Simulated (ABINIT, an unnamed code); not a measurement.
An input for ABINIT 10.8.3.22 (patched build) (MgO (Fm-3m)):

```
acell 3*1.0 Angstrom
rprim 
  -0.000000000000 2.097001392700 2.097001392700
  2.097001392700 -0.000000000000 2.097001392700
  2.097001392700 2.097001392700 -0.000000000000
ntypat 2
znucl 12 8
natom 2
typat 1 2
xred 
  0.000000000000 0.000000000000 0.000000000000
  0.500000000000 0.500000000000 0.500000000000
pp_dirpath "pseudos"
pseudos "Mg.upf, O.upf"
ecut 38
ngkpt 4 4 4
nshiftk 1
shiftk 0 0 0
kptopt 1
chksymbreak 0
istwfk *1
occopt 1
irdwfk 1
optdriver 3
nband 63
ecuteps 8
inclvkb 2
awtr 1
symchi 1
indata_prefix "in"
outdata_prefix "out"
tmpdata_prefix "tmp"
```

```sh
abinit run.abi > log
```

**Question.** Estimate wall time and host memory on 1 MPI rank of Arm Neoverse V1, shared host.

It took 18 s; on shared hardware allow 9.2 s to 37 s. Peak host memory was 0.18 GiB.

[Paths, hosts, dates, memory and timing lines, banners, echoed tables and standing remarks are left out of the program output.]

[Logs are printed without paths, hosts, clocks, repeated set-up lines and the standing remarks that a program may print on its own settings, such as how far it seeks lower states.]

[Runs of the session that timed out or met a known fault of the program may be left out.]

[Hosts, paths, dates, database ids (printed as entryN), source tags and the programs' standing remarks are cut or masked in the printed files.]

[G0W0 gaps are taken among the corrected bands and points alone; a level outside them can change the order at an edge.]

[Where the unnamed code stands beside ABINIT at settings called matched, ABINIT's density can come from a denser mesh and the files from another edition; pairs whose starting gaps differed by over 0.03 eV were left out, so agreement reads better than it is.]
